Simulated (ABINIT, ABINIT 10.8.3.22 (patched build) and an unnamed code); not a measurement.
**Excitons of Ca2Si (Fm-3m): kernels and approximations**

Wanted: excitons and ε₂ of Ca2Si (Fm-3m), with cost.

Calculated with ABINIT 10.8.3.22 (patched build) and the unnamed code; LDA and many-body steps on it, plane waves.

### 1. The starting structure

Symmetry: Fm-3m, No. 225, cubic system. The conventional cell has a = 7.170 Å, b = 7.170 Å, c = 7.170 Å, α = 90.00°, β = 90.00°, γ = 90.00°. Nearest to Ca lie 4 Si at 3.10 Å. Si has 8 Ca at 3.10 Å nearest. Farther neighbours are not listed.

As a file:

```cif
data_structure
_symmetry_space_group_name_H-M 'P 1'
_symmetry_Int_Tables_number 1
_cell_length_a 5.0703
_cell_length_b 5.0703
_cell_length_c 5.0703
_cell_angle_alpha 60.000
_cell_angle_beta 60.000
_cell_angle_gamma 60.000
_cell_volume 92.17
loop_
_atom_site_label
_atom_site_type_symbol
_atom_site_fract_x
_atom_site_fract_y
_atom_site_fract_z
_atom_site_occupancy
Ca1 Ca 0.75000 0.75000 0.75000 1
Ca2 Ca 0.25000 0.25000 0.25000 1
Si3 Si 0.00000 0.00000 0.00000 1
```

The cell and positions are those that the Materials Project relaxed with its own functionals (PBE, PBE+U or r2SCAN), kept fixed.

### 2. Empty states on the mesh, 2×2×2 mesh, 61 bands

This step: ABINIT 10.8.3.22 (patched build); DFT, LDA, plane waves, norm-conserving pseudopotentials.

The sums over transitions need many empty states on a uniform mesh; this step solves for them.

Input file run.abi:

```
acell 3*1.0 Angstrom
rprim 
  -0.000000000000 3.585232820000 3.585232820000
  3.585232820000 -0.000000000000 3.585232820000
  3.585232820000 3.585232820000 -0.000000000000
ntypat 2
znucl 20 14
natom 3
typat 1 1 2
xred 
  0.750000000000 0.750000000000 0.750000000000
  0.250000000000 0.250000000000 0.250000000000
  0.000000000000 0.000000000000 0.000000000000
pp_dirpath "pseudos"
pseudos "Ca.upf, Si.upf"
ecut 30
ngkpt 2 2 2
nshiftk 1
shiftk 0 0 0
kptopt 1
chksymbreak 0
iscf -2
irdden 1
istwfk *1
nband 61
nbdbuf 4
tolwfr 1e-09
nstep 60
prtvol 0
indata_prefix "in"
outdata_prefix "out"
tmpdata_prefix "tmp"
```

Started as:

```bash
$ abinit run.abi > log
```

Numbers of over 12 decimals in the logs are rounded to 6 here.

The log of the run:

```text
.Version 10.8.3.22 of ABINIT. v10.8.2 released Aug 2026.

 Symmetries : space group Fm -3 m (#225); Bravais cF (face-center cubic)
[... echo of the input left out ...]
== DATASET  1 ==================================================================
-   mpi_nproc: 1, omp_nthreads: -1 (-1 if OMP is not activated)

--- !DatasetInfo
iteration_state: {dtset: 1, }
dimensions: {natom: 3, nkpt: 3, mband: 61, nsppol: 1, nspinor: 1, nspden: 1, mpw: 4910, }
cutoff_energies: {ecut:  30.0, pawecutdg:  -1.0, }
[...]
0.80851    0.80851    0.86348    0.86348    0.99805    0.99805    1.03191    1.03191
   1.03191    1.05811    1.05811    1.05811    1.07439    1.07439    1.07439    1.08368
   1.08840    1.09514    1.09514    1.09514    1.13280
 prteigrs : prtvol=0 or 1, do not print more k-points.

== END DATASET(S) ==============================================================
================================================================================

 -outvars: echo values of variables after computation  --------
            nband          61
             nkpt           3
          spgroup         225
 [... the other variables as echoed above ...]

 Calculation completed.
```

It took 20 s on 1 MPI rank of Arm Neoverse V2, shared host; peak memory 0.08 GiB.

Numbers from this step:

```
gap                                                           : 0.5089 eV
k of the valence top                                          : 0.5, 0.5, 0
k of the conduction bottom                                    : 0.5, 0.5, 0
least direct gap                                              : 0.5089 eV
k points computed                                             : 3
lowest point of the top converged band, above the valence top : 26.07 eV
```

On this mesh the gap is 0.509 eV.

The density comes from a self-consistent run that is not shown.

### 3. Screening, 2×2×2 mesh, 57 bands, screening to 98 eV

The RPA dielectric matrix is built and inverted for each q.

This step: RPA screening on LDA, plane waves, norm-conserving pseudopotentials.

Changes to run.abi since step 2:

```diff
@@ -21,10 +21,11 @@
 chksymbreak 0
-iscf -2
-irdden 1
 istwfk *1
-nband 61
-nbdbuf 4
-tolwfr 1e-09
-nstep 60
-prtvol 0
+occopt 1
+irdwfk 1
+optdriver 3
+nband 57
+ecuteps 3.6
+inclvkb 2
+awtr 1
+symchi 1
 indata_prefix "in"
```

Started as:

```bash
$ abinit run.abi > log
```

The log of the run:

```text
.Version 10.8.3.22 of ABINIT. v10.8.2 released Aug 2026.

 Symmetries : space group Fm -3 m (#225); Bravais cF (face-center cubic)
[... echo of the input left out ...]
== DATASET  1 ==================================================================
-   mpi_nproc: 1, omp_nthreads: -1 (-1 if OMP is not activated)

--- !DatasetInfo
iteration_state: {dtset: 1, }
dimensions: {natom: 3, nkpt: 3, mband: 57, nsppol: 1, nspinor: 1, nspden: 1, mpw: 4910, }
cutoff_energies: {ecut:  30.0, pawecutdg:  -1.0, }
[...]
--------------------------------------------------------------------------------
[... chi0 elements left out ...]
 For q-point:  0.000010 0.000020 0.000030
  dielectric constant =  68.1967
  dielectric constant without local fields =  90.4089

  Average fulfillment of the sum rule on Im[epsilon] for q-point    1 :     53.94  [%]
[... wings left out ...]
  q-point number  2        q = ( 0.500000, 0.000000, 0.000000) [r.l.u.]
--------------------------------------------------------------------------------
[... chi0 elements left out ...]
  Average fulfillment of the sum rule on Im[epsilon] for q-point    2 :     61.58  [%]

 [... 1 further q-points ...]
```

The job ended after 7.4 s (1 MPI rank; peak memory 0.19 GiB).

Numbers from this step:

```
ε∞ with local fields, on this mesh, along the program's q direction : 68.20
the same without local fields                                       : 90.41
plasma frequency                                                    : 18.95 eV
plane waves in the screening matrix                                 : 181
```

Local fields lower ε∞ by 25 %. On a Γ-centred mesh this coarse the value itself is usually too large, while a short band sum pulls it down.

### 4. Self-energy, 2×2×2 mesh, 57 bands, screening to 98 eV

The self-energy is evaluated for the states that the input lists, and the levels follow from it, in one-shot runs by the linearised quasiparticle equation.

This step: G0W0 on LDA, plane waves, norm-conserving pseudopotentials.

Changes to run.abi since step 3:

```diff
@@ -24,8 +24,17 @@
 irdwfk 1
-optdriver 3
+optdriver 4
 nband 57
+gwcalctyp 0
+ecutsigx 30
+symsigma 1
+nkptgw 2
+kptgw 
+  0.5000000000 0.5000000000 0.0000000000
+  0.0000000000 0.0000000000 0.0000000000
+bdgw 
+  11 14
+  10 15
 ecuteps 3.6
-inclvkb 2
-awtr 1
-symchi 1
+irdscr 1
+ppmodel 1
 indata_prefix "in"
```

Started as:

```bash
$ abinit run.abi > log
```

The log of the run:

```text
.Version 10.8.3.22 of ABINIT. v10.8.2 released Aug 2026.

 Symmetries : space group Fm -3 m (#225); Bravais cF (face-center cubic)
[... echo of the input left out ...]
== DATASET  1 ==================================================================
-   mpi_nproc: 1, omp_nthreads: -1 (-1 if OMP is not activated)

--- !DatasetInfo
iteration_state: {dtset: 1, }
dimensions: {natom: 3, nkpt: 3, mband: 57, nsppol: 1, nspinor: 1, nspden: 1, mpw: 4910, }
cutoff_energies: {ecut:  30.0, pawecutdg:  -1.0, }
[...]
Band     E0 <VxcDFT>   SigX SigC(E0)      Z dSigC/dE  Sig(E)    E-E0       E
[...]
14   5.307 -11.657  -5.687  -4.048   0.761  -0.315 -10.195   1.462   6.769
       15   5.307 -11.657  -5.687  -4.048   0.761  -0.315 -10.195   1.462   6.769

== END DATASET(S) ==============================================================
================================================================================

 -outvars: echo values of variables after computation  --------
           etotal      0.0000000000E+00
            nband          57
             nkpt           3
          spgroup         225
 [... the other variables as echoed above ...]

 Calculation completed.
```

Wall time 5.3 s (1 MPI rank); peak memory 0.2 GiB.

Numbers from this step:

```yaml
g0w0_gap_on_the_points_computed: 1.044 eV
starting_gap_on_the_mesh: 0.5089 eV
k_of_the_valence_top: 0.5, 0.5, 0
k_of_the_conduction_bottom: 0.5, 0.5, 0
least_direct_g0w0_gap_on_the_computed_points: 1.044 eV
```

The gap on the mesh goes from 0.51 eV to 1.04 eV, a correction of +0.54 eV.

The gap opens by 0.535 eV; the next steps shift the empty bands rigidly by 0.535 eV.

### 5. Excitons

Light makes an electron and a hole together. The Bethe-Salpeter equation adds their screened attraction and their exchange, in a window of bands around the gap.

This step: Bethe-Salpeter equation on LDA with a scissors shift, plane waves, norm-conserving pseudopotentials.

Changes to run.abi since step 4:

```diff
@@ -24,17 +24,17 @@
 irdwfk 1
-optdriver 4
-nband 57
-gwcalctyp 0
-ecutsigx 30
-symsigma 1
-nkptgw 2
-kptgw 
-  0.5000000000 0.5000000000 0.0000000000
-  0.0000000000 0.0000000000 0.0000000000
-bdgw 
-  11 14
-  10 15
+optdriver 99
+bs_calctype 1
+mbpt_sciss 0.535 eV
+bs_loband 10
+nband 21
+bs_exchange_term 1
+bs_coulomb_term 11
+bs_coupling 0
+bs_algorithm 1
+bs_freq_mesh 0 7 0.05 eV
+zcut 0.15 eV
 ecuteps 3.6
+ecutwfn 15
+inclvkb 2
 irdscr 1
-ppmodel 1
 indata_prefix "in"
```

Started as:

```bash
$ abinit run.abi > log
```

The log of the run:

```text
.Version 10.8.3.22 of ABINIT. v10.8.2 released Aug 2026.

 Symmetries : space group Fm -3 m (#225); Bravais cF (face-center cubic)
[... echo of the input left out ...]
== DATASET  1 ==================================================================
-   mpi_nproc: 1, omp_nthreads: -1 (-1 if OMP is not activated)

--- !DatasetInfo
iteration_state: {dtset: 1, }
dimensions: {natom: 3, nkpt: 3, mband: 21, nsppol: 1, nspinor: 1, nspden: 1, mpw: 1759, }
cutoff_energies: {ecut:  15.0, pawecutdg:  -1.0, }
electrons: {nelect:   2.40000000E+01, charge:   0.00000000E+00, occopt:   1.00000000E+00, tsmear:   1.00000000E-02, }

 Exciton: Calculation of dielectric properties by solving the Bethe-Salpeter equation
 in frequency domain and reciprocal space on a transitions basis set.
 Based on a program developed by L. Reining, V. Olevano, F. Sottile,
 S. Albrecht, and G. Onida. Incorporated in ABINIT by M. Giantomassi.

.Using double precision arithmetic ; gwpc =  8

[... cell and pseudopotentials left out ...]
--------------------------------------------------------------------------------

 ==== K-mesh for the wavefunctions ====
 Number of points in the irreducible wedge :     3
[... list of points left out ...]
 Together with 48 symmetry operations and time-reversal symmetry
 yields     8 points in the full Brillouin Zone.

 ==== Q-mesh for the screening function ====
 Number of points in the irreducible wedge :     3
[... list of points left out ...]
 Together with 48 symmetry operations and time-reversal symmetry
 yields     8 points in the full Brillouin Zone.

 vcoul_init : cutoff-mode = AUXILIARY_FUNCTION
 q-points for optical limit:   1
     1)      0.000010    0.000020    0.000030
 setmesh: FFT mesh size selected  =    25x   25x   25
          total number of points  =        15625

 ==== Fundamental parameters for the solution of the Bethe-Salpeter equation: ====
 Algorithm: Direct diagonalization.
 Dimension of the v, W matrices,  npweps  = 181
 Cutoff for the wavefunctions,    npwwfn  = 1759
 Number of k-points in the IBZ,   nkibz   = 3
 Highest empty band included,     nband   = 21
 === Spin UP ===
 Number of resonant transitions          216
 Lowest occupied state                   10
 Highest occupied state                  12
 Lowest unoccupied state                 13
 Highest unoccupied state                21
 Minimum frequency [eV]           Emin    =   0.00
 Maximum frequency [eV]           Emax    =   7.00
 Frequency step [eV]              dE      =   0.05
 Lorentzian broadening [eV]       eta     =   0.15
 RPA L0 with KS energies and KS wavefunctions
 Scissors operator energy [eV] =          0.53
 Local fields effects (v term) included
 Excitonic effects (W term) included
 Full W_GG' included
 W is read from an external SCR file
 Resonant-only calculation (Hermitian case)

 Calculating epsilon_Macro(q-->0,w), along the following directions:
 q = (  1.245104  0.000000  0.000000) [r.l.u.]
 q = (  0.000000  1.245104  0.000000) [r.l.u.]
 q = (  0.000000  0.000000  1.245104) [r.l.u.]
 q = (  0.000000  1.078292  1.078292) [r.l.u.]
 q = (  1.078292  0.000000  1.078292) [r.l.u.]
 q = (  1.078292  1.078292  0.000000) [r.l.u.]
 Number of electrons calculated from density =   23.9930; Expected =   24.0000
 average of density, n =  0.038575
 r_s =    1.8360
 omega_plasma =   18.9456 [eV]

. Writing resonant excitonic Hamiltonian on file out_BSR; file size=   0.00 [Gb].
 Direct diagonalization of the resonant excitonic Hamiltonian, Matrix size= 216
. Using LAPACK sequential version.
 Excitonic eigenvalues in eV up to n=   32
   1.00630   1.03335   1.03338   1.07782   1.07785   1.09480   2.04465   2.06023
   2.06025   2.13077   2.13513   2.13516   2.54121   2.54122   2.54996   2.57146
   2.57146   2.57529   2.68202   2.70264   2.70265   2.94281   2.94753   2.95028
   2.95041   2.95875   2.96471   2.96476   2.96861   2.97712   2.97820   2.97829

 First excitonic eigenvalue=    1.01 [eV]
 Last  excitonic eigenvalue=    8.41 [eV]

 GW  direct gap       1.04  0.00 [eV]
 EXC direct gap       1.01  0.00 [eV]
 EXC binding energy   0.04  0.00 [eV]

 Excitonic eigenvalues up to the GW energy gap [eV]
  1 (  1.01  0.00)
  2 (  1.03  0.00)
  3 (  1.03  0.00)

 Macroscopic dielectric function:
 omega [eV] <KS_RPA_nlf>  <GW_RPA_nlf>  <BSE>
   0.0000  82.9242   0.0000  49.6706   0.0000  47.9859   0.0000
   0.0500  83.2992   3.3117  49.7414   0.4601  48.0495   0.4108
   0.1000  84.4311   6.9227  49.9551   0.9313  48.2415   0.8308
   0.1500  86.3325  11.1924  50.3164   1.4256  48.5656   1.2699
   0.2000  88.9871  16.6170  50.8328   1.9564  49.0286   1.7390
   0.2500  92.2532  23.9389  51.5160   2.5396  49.6397   2.2509
   0.3000  95.6085  34.2833  52.3812   3.1947  50.4122   2.8213
   0.3500  97.5173  49.1850  53.4492   3.9470  51.3631   3.4700
   0.4000  94.1667  69.8087  54.7463   4.8299  52.5145   4.2230
   0.4500  78.7012  93.4482  56.3061   5.8888  53.8945   5.1149

 Writing KS-RPA macroscopic dielectric function without local fields to file: out_RPA_NLF_MDF
 Writing GW-RPA macroscopic dielectric function without local fields to file: out_GW_NLF_MDF
 Writing EXC Macroscopic dielectric function to file: out_EXC_MDF

== END DATASET(S) ==============================================================
================================================================================

 -outvars: echo values of variables after computation  --------
           etotal      0.0000000000E+00
            nband          21
             nkpt           3
          spgroup         225
 [... the other variables as echoed above ...]

 Calculation completed.
```

Elapsed: 6.8 s, on 1 MPI rank; peak memory 0.09 GiB.

Numbers from this step:

```
direct gap of the transition levels                            : 1.044 eV
transitions in the window                                      : 216
first strong exciton (over a fiftieth of the strongest listed) : 1.078 eV
lowest state                                                   : 1.006 eV
binding of the lowest state below the direct gap               : 0.03770 eV
Coulomb term of one mesh cell                                  : 0.06638 eV
```

The binding is 0.57 times the screened Coulomb term of one mesh cell (0.07 eV), so it is not shown settled.

The lowest state lies at 1.006 eV, 0.038 eV under the direct gap.

Lines within 3 meV are set at the lowest of them, and the highest group, which the list may cut short, is left out. Lines of the exciton spectrum (strongest = 100):

```tsv
position (eV)	lines merged	oscillator strength, relative
1.006	1	0.0
1.033	2	1.1
1.078	2	100
1.095	1	52
2.045	1	0.0
2.060	2	1.9
2.131	1	30
2.135	2	48
2.541	2	3.6
2.550	1	0.0
```

The ε₂ has structure finer than the step of the table below, so its rows give means over 0.2 eV, whole bins alone (the curve runs from 0 to 6.95 eV). Peaks (eV: height): BSE 1.10: 107, 2.15: 61.4, 3.15: 37.0; no electron-hole interaction 1.05: 110, 2.10: 56.2, 3.10: 48.8; Kohn-Sham, no shift 0.50: 108, 1.55: 55.2, 2.60: 48.9.

Mean over the three Cartesian directions of q; broadening 0.15 eV; transition window only. Limits: finite bands, cutoff and mesh; coarse k mesh; exciton not shown settled in the k mesh. Table of ε₂ by photon energy; means over each step:

```tsv
photon energy (eV)	BSE	no electron-hole interaction	Kohn-Sham, no shift
0.2	1.77	2.00	18.1
0.4	4.33	4.96	70.9
0.6	9.59	11.4	78.4
0.8	25.8	33.0	25.8
1.0	80.8	92.3	12.9
1.2	70.5	57.9	13.3
1.4	23.8	20.2	29.3
1.6	13.6	12.7	48.5
1.8	16.1	16.5	27.1
2.0	38.5	40.3	32.2
2.2	51.2	42.0	27.6
2.4	31.7	26.6	35.7
2.6	35.6	33.1	45.1
2.8	20.7	27.5	20.9
3.0	24.5	41.5	8.43
3.2	32.5	39.5	5.42
3.4	13.8	14.9	5.92
3.6	6.38	7.07	11.9
3.8	4.76	5.31	13.1
4.0	6.08	7.20	10.5
4.2	13.3	13.8	6.21
4.4	14.4	12.3	5.92
4.6	11.0	8.96	3.85
4.8	7.97	5.90	2.29
5.0	11.0	5.70	2.96
5.2	7.90	3.09	4.22
5.4	3.98	2.32	4.39
5.6	5.09	3.64	3.71
5.8	7.13	4.09	1.89
6.0	4.10	4.72	1.37
6.2	2.63	2.87	0.716
6.4	2.88	1.77	0.474
6.6	2.96	1.13	0.369
6.8	1.26	0.634	0.320
```

### 6. Triplet (no exchange term)

Changes to run.abi since step 5:

```diff
@@ -28,4 +28,4 @@
 bs_loband 10
-nband 21
-bs_exchange_term 1
+nband 16
+bs_exchange_term 0
 bs_coulomb_term 11
@@ -33,3 +33,3 @@
 bs_algorithm 1
-bs_freq_mesh 0 7 0.05 eV
+bs_freq_mesh 0 5 0.05 eV
 zcut 0.15 eV
```

Started as:

```bash
$ abinit run.abi > log
```

The log of the run:

```text
.Version 10.8.3.22 of ABINIT. v10.8.2 released Aug 2026.

 Symmetries : space group Fm -3 m (#225); Bravais cF (face-center cubic)
[... echo of the input left out ...]
== DATASET  1 ==================================================================
-   mpi_nproc: 1, omp_nthreads: -1 (-1 if OMP is not activated)

--- !DatasetInfo
iteration_state: {dtset: 1, }
dimensions: {natom: 3, nkpt: 3, mband: 16, nsppol: 1, nspinor: 1, nspden: 1, mpw: 1759, }
cutoff_energies: {ecut:  15.0, pawecutdg:  -1.0, }
electrons: {nelect:   2.40000000E+01, charge:   0.00000000E+00, occopt:   1.00000000E+00, tsmear:   1.00000000E-02, }

 Exciton: Calculation of dielectric properties by solving the Bethe-Salpeter equation
 in frequency domain and reciprocal space on a transitions basis set.
 Based on a program developed by L. Reining, V. Olevano, F. Sottile,
 S. Albrecht, and G. Onida. Incorporated in ABINIT by M. Giantomassi.

.Using double precision arithmetic ; gwpc =  8

[... cell and pseudopotentials left out ...]
--------------------------------------------------------------------------------

 ==== K-mesh for the wavefunctions ====
 Number of points in the irreducible wedge :     3
[... list of points left out ...]
 Together with 48 symmetry operations and time-reversal symmetry
 yields     8 points in the full Brillouin Zone.

 ==== Q-mesh for the screening function ====
 Number of points in the irreducible wedge :     3
[... list of points left out ...]
 Together with 48 symmetry operations and time-reversal symmetry
 yields     8 points in the full Brillouin Zone.

 vcoul_init : cutoff-mode = AUXILIARY_FUNCTION
 q-points for optical limit:   1
     1)      0.000010    0.000020    0.000030
 setmesh: FFT mesh size selected  =    25x   25x   25
[...]
average of density, n =  0.038575
 r_s =    1.8360
 omega_plasma =   18.9456 [eV]

. Writing resonant excitonic Hamiltonian on file out_BSR; file size=   0.00 [Gb].
 Direct diagonalization of the resonant excitonic Hamiltonian, Matrix size= 96
. Using LAPACK sequential version.
 Excitonic eigenvalues in eV up to n=   32
   0.97220   0.97223   0.98113   0.98571   1.01728   1.01730   1.98369   1.98414
   1.98537   1.98557   2.02985   2.02990   2.40789   2.40792   2.45417   2.48618
   2.48619   2.49674   2.49676   2.49832   2.51069   2.86319   2.86321   2.91778
   2.91799   2.92389   2.92646   2.93406   2.94455   2.95199   2.95236   2.95443

 First excitonic eigenvalue=    0.97 [eV]
 Last  excitonic eigenvalue=    6.35 [eV]

 GW  direct gap       1.04  0.00 [eV]
 EXC direct gap       0.97  0.00 [eV]
 EXC binding energy   0.07  0.00 [eV]

 Excitonic eigenvalues up to the GW energy gap [eV]
  1 (  0.97  0.00)
  2 (  0.97  0.00)
  3 (  0.98  0.00)
  4 (  0.99  0.00)
  5 (  1.02  0.00)
  6 (  1.02  0.00)

 Macroscopic dielectric function:
 omega [eV] <KS_RPA_nlf>  <GW_RPA_nlf>  <BSE>
   0.0000  80.9785   0.0000  47.9512   0.0000  55.1756   0.0000
   0.0500  81.3532   3.3099  48.0218   0.4588  55.2728   0.6401
   0.1000  82.4842   6.9191  48.2349   0.9288  55.5668   1.2980
[...]
0.4000  92.2015  69.7939  53.0136   4.8198  62.2412   6.9973
   0.4500  76.7308  93.4314  54.5699   5.8774  64.4438   8.6409

 Writing KS-RPA macroscopic dielectric function without local fields to file: out_RPA_NLF_MDF
 Writing GW-RPA macroscopic dielectric function without local fields to file: out_GW_NLF_MDF
 Writing EXC Macroscopic dielectric function to file: out_EXC_MDF

== END DATASET(S) ==============================================================
================================================================================

 -outvars: echo values of variables after computation  --------
           etotal      0.0000000000E+00
            nband          16
             nkpt           3
          spgroup         225
 [... the other variables as echoed above ...]

 Calculation completed.
```

Run time: 2.9 s. Hardware: 1 MPI rank; peak memory 0.09 GiB.

The lowest triplet lies at 0.972 eV; without spin-orbit coupling triplets are dark, so no spectrum is read.

(Part 1 of 3 ends here.)

[Paths, hosts, dates, memory and timing lines, banners, echoed tables and standing remarks are left out of the program output.]

[Logs are printed without paths, hosts, clocks, repeated set-up lines and the standing remarks that a program may print on its own settings, such as how far it seeks lower states.]

[Runs of the session that timed out or met a known fault of the program may be left out.]

[Hosts, paths, dates, database ids (printed as entryN), source tags and the programs' standing remarks are cut or masked in the printed files.]

[G0W0 gaps are taken among the corrected bands and points alone; a level outside them can change the order at an edge.]

[Where the unnamed code stands beside ABINIT at settings called matched, ABINIT's density can come from a denser mesh and the files from another edition; pairs whose starting gaps differed by over 0.03 eV were left out, so agreement reads better than it is.]
